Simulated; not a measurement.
## Optical spectrum of Te2Pt (model structure), level by level

How far do the settings move the optical read-outs of Te2Pt (model structure)? The structure is a model built here, which may or may not match a known phase.

Program: an electronic-structure code. Level of theory: DFT, PBE, plane-wave PAW, default files, scalar-relativistic, independent-particle optical response without local fields. Results are calculated unless marked as measured.

### Step 1. Set-up

The cell holds 3 atoms: 1 Pt and 2 Te. Its edges and angles: a = 4.045 Å, b = 4.045 Å, c = 29.298 Å, α = 90.0°, β = 90.0°, γ = 120.0°. All Se replaced by Te in a single layer of PtSe2. Vacuum lies along c. The height across the vacuum is the one that the program set for its solve, not the one typed.

### Step 2. Relaxation

The structure was built or cut out here, so it is relaxed before any spectrum is computed.

This step: DFT, PBE, plane-wave PAW, default files, scalar-relativistic, relaxation.

File input.yaml:

```yaml
crystal:
  lattice:
    - [4.04489787, 0.0, 0.0]
    - [-2.02244894, 3.50298431, 0.0]
    - [0.0, 0.0, 18.531]
  atoms:
    - { symbol: Pt, position: [0.33333333, 0.66666667, 0.5] }
    - { symbol: Te, position: [0.0, 0.0, 0.57417562] }
    - { symbol: Te, position: [0.66666667, 0.33333333, 0.42582438] }
  periodic: [true, true, false]
kpoints:
  mp_grid: { grid: [8, 8, 1] }
scf:
  occupations: { method: fermi_dirac, width: 0.05 }
hamiltonian:
  xc: pbe
  pseudopotentials: { kind: paw }
output:
  forces: true
  stress: true
relax:
  f_tol: 0.02
  max_steps: 50
  cell: {}
```

Launch:

```sh
$ dft run input.yaml --threads 4 --pin off --max-ram 8192MiB --backend cpu --events-out ev --progress --plain --runs-dir out
```

Numbers of over 12 decimals in the logs are rounded to 6 here.

Output:

```text
[...]
F+E_penalty+E_count = -26484.02055201 eV   max|allowed force component| = 7.686e-3 eV/Å   (the final SCF, on the basis selected at the relaxed cell)
  cell:  # Å, volume = 410.6939 Å³
    - [4.023217, 2.8712777779182843e-9, 0]
    - [-2.011608, 3.484208, 0]
    - [0, 0, 29.298194]
  atoms:
    - { symbol: Pt, position: [0.333333, 0.666667, 0.316248] }
    - { symbol: Te, position: [4.2859976873319947e-19, 0, 0.363718] }
    - { symbol: Te, position: [0.666667, 0.333333, 0.268778] }
[key lines of the parts left out:]
SCF converged after 6 iterations
Free energy (F): -26484.020552 eV
Fermi energy:    -4.412245 eV
P = ½ c Tr σ = -0.0299 N/m
```

The job ended after 7.3 s (4 threads of Arm Neoverse V2, shared host; peak memory 0.77 GiB; 27 s of CPU time).

With the open boundary the program solves in a cell lengthened to 29.3 Å along the normal; volumes below are of that cell.

Relaxation path:

```csv
step,energy less that of the first step (eV),largest force component (eV/Å),volume (Å³)
1,0.0000,0.0460,415.13
2,0.0007,0.1833,409.92
3,-0.0024,0.0210,411.57
4,-0.0026,0.0077,410.69
5*,-0.0024,0.0077,410.69
```

Relaxation steps marked * repeat the geometry before them on a plane-wave basis chosen anew for their cell, so energy and pressure can jump there. Relaxation step 2 was tried and not accepted.

The run keeps the 12 symmetry operations that it works with, so distortions that break them were not tested.

```csv
cell as run,before,after,change
a (Å),4.045,4.023,-0.5 %
b (Å),4.045,4.023,-0.5 %
```

The atoms that moved most (Å, along periodic axes as changes of fractional coordinates times the final cell, across vacuum about the mean position):

```csv
atom,dx,dy,dz,length
Te2,0.000,0.000,0.016,0.016
Te3,0.000,0.000,-0.016,0.016
```

The relaxed structure:

```xyz
3
Lattice="4.0232 0.0000 0.0000 -2.0116 3.4842 0.0000 0.0000 0.0000 29.2982" Properties=species:S:1:pos:R:3
Pt    0.0000    2.3228    9.2655
Te    0.0000    0.0000   10.6563
Te    2.0116    1.1614    7.8747
```

The relaxation ends with a largest force component of 0.0077 eV/Å.

### Step 3. Spectrum

With the density converged, the vertical transitions are summed over the zone.

This step: DFT, PBE, plane-wave PAW, default files, scalar-relativistic, independent-particle optical response without local fields.

File input.yaml:

```yaml
crystal:
  lattice:
    - [4.0232165229, 2.9e-09, 0.0]
    - [-2.0116082639, 3.4842077123, 0.0]
    - [0.0, 0.0, 17.78]
  atoms:
    - { symbol: Pt, position: [0.3333333333, 0.6666666667, 0.5] }
    - { symbol: Te, position: [0.0, 0.0, 0.5782213875] }
    - { symbol: Te, position: [0.6666666667, 0.3333333333, 0.4217786125] }
kpoints:
  mp_grid: { grid: [8, 8, 1] }
scf:
  occupations: { method: fixed }
hamiltonian:
  xc: pbe
  pseudopotentials: { kind: paw }
output:
  optics:
    e_range: [0, 12]
    de: 0.05
    sigma: 0.05
    nscf_kmesh: { grid: [15, 15, 1] }
    bands: { spectra_wanted_up_to: 12 }
```

Output:

```text
[...]
Crystal: 3 atoms, lattice volume = 249.235 Å³
Basis set: ecut = 420 eV, 4895 PW (Γ)
Bands: 30, of which v1, the nominal top of the filled ones, is band 25 counted from 1 (24 counted from 0)
[...]
k-points: 10 of 64
[...]
SCF 1 converged in 10 iterations: F = -26484.020567 eV  dr2 = 6.08e-13
[...]
SCF converged after 10 iterations
Free energy (F): -26484.020567 eV
[...]
Fermi energy:    0.542844 eV
[...]
(head of the table of spectra)
# eps_inf(xx yy zz) = 9.930506 9.930506 4.167259
# eps_inf_bands = all
# eps_inf_summed_bands(xx yy zz) = 9.864083 9.864083 4.098229
# eps_inf_completed(xx yy zz) = 9.930506 9.930506 4.167259
# k_sum = mesh_cells
# eps2_relative_error = 0.0007
# eps_inf_relative_error = 0.0038
# f_sum_n_eff(xx yy zz) = 23.444687 23.444687 23.152530 of n_electrons = 50.000000
# f_sum_n_eff_momentum_only(xx yy zz) = 16.125926 16.125926 15.901473
# n_bands = 64
# n_bands_set_by = photon_energy
# valid_up_to_ev = 17.275844
# evaluated_top_ev = 117.450000
# all_electron_strengths = true
# band_completion = completed
# lanczos_steps = 9
# wanted_up_to_ev = 12.000000
# change_inside_cells = 0.0003 (estimated)
```

The job ended after 26 s (4 threads; peak memory 1.1 GiB).

This step gave:

* static polarisability along x: 12.64 Å
* onset (0.5 % absorbance, or the direct gap if higher): 1.041 eV
* strongest absorbance peak: 5.172 eV
* peak absorbance: 22.56 %
* least direct gap on the mesh: 1.041 eV
* bands summed: 64
* spectra valid up to: 17.28 eV
* program's estimate of the k-sum error in Im epsilon: 0.07 %
* electrons in the f-sum: 23.44

The absorbance of the free sheet, E ∥ x or y has structure finer than the step of the table below, so its rows give means over 0.25 eV, whole bins alone (the curve runs from 0 to 12 eV). Peaks (eV: height): 1.350: 20.8, 2.300: 14.9, 2.700: 13.9, 3.450: 15.1, 4.700: 18.8, 5.150: 22.2, 5.850: 14.7.

Absorbance of the free sheet, E ∥ x or y against photon energy; means over each step:

```csv
photon energy (eV),"absorbance of the free sheet, E ∥ x or y (%)"
0.75,5.6e-5
1.00,4.26
1.25,14.7
1.50,16.1
1.75,12.5
2.00,10.3
2.25,12.7
2.50,11.9
2.75,11.4
3.00,7.97
3.25,9.30
3.50,10.5
3.75,5.37
4.00,4.89
4.25,5.23
4.50,10.1
4.75,16.1
5.00,16.0
5.25,19.1
5.50,14.9
5.75,12.8
6.00,12.2
6.25,8.55
6.50,6.63
6.75,5.42
7.00,6.27
7.25,5.14
7.50,4.89
7.75,4.53
8.00,5.53
8.25,6.72
8.50,7.88
8.75,8.43
9.00,7.73
9.25,7.94
9.50,9.00
9.75,9.86
10.00,11.2
10.25,10.0
10.50,8.22
10.75,8.67
11.00,8.29
11.25,8.02
11.50,6.46
11.75,7.51
```

### Step 4. Line width, 0.3 eV

Only the lines' width or shape changes, not the transitions.

Changes to input.yaml since step 3:

```diff
@@ -20,3 +20,3 @@
     de: 0.05
-    sigma: 0.05
+    sigma: 0.3
     nscf_kmesh: { grid: [15, 15, 1] }
```

Output:

```text
[...]
Crystal: 3 atoms, lattice volume = 249.235 Å³
Basis set: ecut = 420 eV, 4895 PW (Γ)
Bands: 30, of which v1, the nominal top of the filled ones, is band 25 counted from 1 (24 counted from 0)
[...]
k-points: 10 of 64
[...]
SCF 1 converged in 10 iterations: F = -26484.020567 eV  dr2 = 6.08e-13
[...]
SCF converged after 10 iterations
Free energy (F): -26484.020567 eV
[...]
Fermi energy:    0.542844 eV
[...]
(head of the table of spectra)
# eps_inf(xx yy zz) = 10.089029 10.089029 4.182815
# eps_inf_bands = all
# eps_inf_summed_bands(xx yy zz) = 10.026794 10.026794 4.118509
# eps_inf_completed(xx yy zz) = 10.089029 10.089029 4.182815
# k_sum = mesh_cells
# eps2_relative_error = 0.0008
# eps_inf_relative_error = 0.0038
# f_sum_n_eff(xx yy zz) = 24.134001 24.134001 23.827221 of n_electrons = 50.000000
# f_sum_n_eff_momentum_only(xx yy zz) = 16.410961 16.410961 16.194655
# n_bands = 67
# n_bands_set_by = photon_energy
# valid_up_to_ev = 16.871621
# evaluated_top_ev = 119.950000
# all_electron_strengths = true
# band_completion = completed
# lanczos_steps = 9
# wanted_up_to_ev = 12.000000
# change_inside_cells = 0.0003 (estimated)
```

Run time: 24 s. Hardware: 4 threads; peak memory 1.1 GiB.

Read-outs, printed or worked out from the files:

| Item | Value |
| --- | --- |
| static polarisability along x | 12.86 Å |
| strongest absorbance peak | 5.194 eV |
| peak absorbance | 17.53 % |
| bands summed | 67 |
| spectra valid up to | 16.87 eV |
| program's estimate of the k-sum error in Im epsilon | 0.08 % |
| electrons in the f-sum | 24.13 |

The absorbance of the free sheet has structure finer than the step of the table below, so its rows give means over 0.5 eV, whole bins alone (the curve runs from 0 to 12 eV). Peaks (eV: height): base run 1.35: 20.8, 2.30: 14.9, 2.70: 13.9, 3.45: 15.1, 4.70: 18.8, 5.15: 22.2, 5.85: 14.7; line width, 0.3 eV 1.50: 15.2, 5.20: 17.5, 10.00: 10.5.

The runs together. The absorbance of the free sheet by photon energy; means over each step:

```csv
photon energy (eV),base run (%),"line width, 0.3 eV (%)"
0.5,0,0.146
1.0,5.07,5.77
1.5,15.7,14.4
2.0,11.0,12.0
2.5,12.7,11.9
3.0,8.52,9.60
3.5,9.07,8.69
4.0,4.97,5.74
4.5,11.0,10.6
5.0,16.8,16.5
5.5,14.7,15.4
6.0,11.8,11.5
6.5,6.70,7.17
7.0,5.87,5.74
7.5,4.77,4.99
8.0,5.36,5.65
8.5,7.80,7.59
9.0,7.91,8.04
9.5,9.08,9.03
10.0,10.8,10.3
10.5,8.62,8.96
11.0,8.45,8.24
11.5,6.96,7.26
```

The static polarisability goes from 12.6 to 12.9 Å, the least direct gap stays at 1.04 eV, the onset stays at 1.04 eV and the strongest peak goes from 5.17 to 5.19 eV, at about the same cost.

### Step 5. Functional PBEsol

The cell stays as it is, so only the potential changes with the functional.

This step: DFT, PBEsol, plane-wave PAW, default files, scalar-relativistic, independent-particle optical response without local fields.

Changes to input.yaml since step 4:

```diff
@@ -14,3 +14,3 @@
 hamiltonian:
-  xc: pbe
+  xc: pbesol
   pseudopotentials: { kind: paw }
@@ -20,3 +20,3 @@
     de: 0.05
-    sigma: 0.3
+    sigma: 0.05
     nscf_kmesh: { grid: [15, 15, 1] }
```

Output:

```text
[...]
Crystal: 3 atoms, lattice volume = 249.235 Å³
Basis set: ecut = 420 eV, 4895 PW (Γ)
Bands: 30, of which v1, the nominal top of the filled ones, is band 25 counted from 1 (24 counted from 0)
[...]
k-points: 10 of 64
[...]
SCF 1 converged in 10 iterations: F = -26187.759636 eV  dr2 = 3.88e-13
[...]
SCF converged after 10 iterations
Free energy (F): -26187.759636 eV
[...]
Fermi energy:    0.462018 eV
[...]
(head of the table of spectra)
# eps_inf(xx yy zz) = 10.195200 10.195200 4.162860
# eps_inf_bands = all
# eps_inf_summed_bands(xx yy zz) = 10.128942 10.128942 4.094014
# eps_inf_completed(xx yy zz) = 10.195200 10.195200 4.162860
# k_sum = mesh_cells
# eps2_relative_error = 0.0007
# eps_inf_relative_error = 0.0038
# f_sum_n_eff(xx yy zz) = 23.504100 23.504100 23.218453 of n_electrons = 50.000000
# f_sum_n_eff_momentum_only(xx yy zz) = 16.157494 16.157494 15.938173
# n_bands = 64
# n_bands_set_by = photon_energy
# valid_up_to_ev = 17.362685
# evaluated_top_ev = 117.500000
# all_electron_strengths = true
# band_completion = completed
# lanczos_steps = 9
# wanted_up_to_ev = 12.000000
# change_inside_cells = 0.0003 (estimated)
```

The job ended after 26 s (4 threads; peak memory 1.1 GiB; 99 s of CPU time).

Read-outs, printed or worked out from the files:

```
static polarisability along x                         : 13.01 Å
onset (0.5 % absorbance, or the direct gap if higher) : 1.013 eV
strongest absorbance peak                             : 5.145 eV
peak absorbance                                       : 23.16 %
least direct gap on the mesh                          : 1.013 eV
bands summed                                          : 64
spectra valid up to                                   : 17.36 eV
program's estimate of the k-sum error in Im epsilon   : 0.07 %
electrons in the f-sum                                : 23.50
```

The absorbance of the free sheet has structure finer than the step of the table below, so its rows give means over 0.25 eV, whole bins alone (the curve runs from 0 to 12 eV). Peaks (eV: height): base run 1.350: 20.8, 2.300: 14.9, 2.700: 13.9, 3.450: 15.1, 4.700: 18.8, 5.150: 22.2, 5.850: 14.7; functional PBEsol 1.350: 21.6, 2.300: 14.8, 2.650: 14.0, 3.450: 15.0, 4.650: 20.0, 5.150: 23.1, 9.950: 11.6.

The runs together. The absorbance of the free sheet by photon energy; means over each step:

```csv
photon energy (eV),base run (%),functional PBEsol (%)
0.75,5.6e-5,8.5e-4
1.00,4.26,5.42
1.25,14.7,15.7
1.50,16.1,15.5
1.75,12.5,12.3
2.00,10.3,9.96
2.25,12.7,12.7
2.50,11.9,11.9
2.75,11.4,11.0
3.00,7.97,7.90
3.25,9.30,9.38
3.50,10.5,10.3
3.75,5.37,5.08
4.00,4.89,5.09
4.25,5.23,6.08
4.50,10.1,11.3
4.75,16.1,16.5
5.00,16.0,16.4
5.25,19.1,18.5
5.50,14.9,14.5
5.75,12.8,12.5
6.00,12.2,11.9
6.25,8.55,8.57
6.50,6.63,6.73
6.75,5.42,5.45
7.00,6.27,6.16
7.25,5.14,5.15
7.50,4.89,5.09
7.75,4.53,4.60
8.00,5.53,5.74
8.25,6.72,6.65
8.50,7.88,8.09
8.75,8.43,8.34
9.00,7.73,7.64
9.25,7.94,7.93
9.50,9.00,9.03
9.75,9.86,9.90
10.00,11.2,11.2
10.25,10.0,9.99
10.50,8.22,8.37
10.75,8.67,8.62
11.00,8.29,8.22
11.25,8.02,7.78
11.50,6.46,6.21
11.75,7.51,7.31
```

The static polarisability goes from 12.6 to 13.0 Å, the least direct gap goes from 1.04 to 1.01 eV, the onset goes from 1.04 to 1.01 eV and the strongest peak goes from 5.17 to 5.15 eV, at about the same cost.

### Step 6. The ladder

Times are for 4 threads of Arm Neoverse V2, shared host. The series side by side:

```csv
no.,run,static polarisability along x (Å),"onset (0.5 % absorbance, or the direct gap if higher) (eV)",strongest absorbance peak (eV),time,memory (GiB)
1,spectrum,12.64,1.041,5.172,26 s,1.1
2,"line width, 0.3 eV",12.86,1.041,5.194,24 s,1.1
3,functional PBEsol,13.01,1.013,5.145,26 s,1.1
```

### Step 7. Outcome

| Property | Result |
| --- | --- |
| static polarisability along x | 12.6 Å |
| onset (0.5 % absorbance, or the direct gap if higher) | 1.04 eV |
| strongest absorbance peak | 5.17 eV |
| peak absorbance | 22.6 % |

What this shows: The static polarisability moves most in “functional PBEsol” (+3 %) and “line width, 0.3 eV” (+2 %). Lines 0.05 eV wide carry a tail of absorption under the direct gap, past the threshold already at 0.96 eV. Across the runs of step 6 the static polarisability along x runs from 12.6 Å (spectrum) to 13.0 Å (functional PBEsol). Excitons and phonon-assisted transitions are missing, and so are local fields; PBE gaps are as a rule too small, which pulls the onset down and the polarisability up. In the base run ε includes the program's bounded estimate of what the bands above those summed add. Spin-orbit coupling is left out although heavy atoms are present. In the base run the cell is 17.8 Å high, and the in-plane polarisability is (ε − 1) times that height over 4π; a run in another cell uses its own height.

[Logs are printed without paths, hosts, clocks, repeated set-up lines and the standing remarks that a program may print on its own settings, such as how far it seeks lower states.]

[Hosts, paths, dates, database ids (printed as entryN), source tags and the programs' standing remarks are cut or masked in the printed files.]
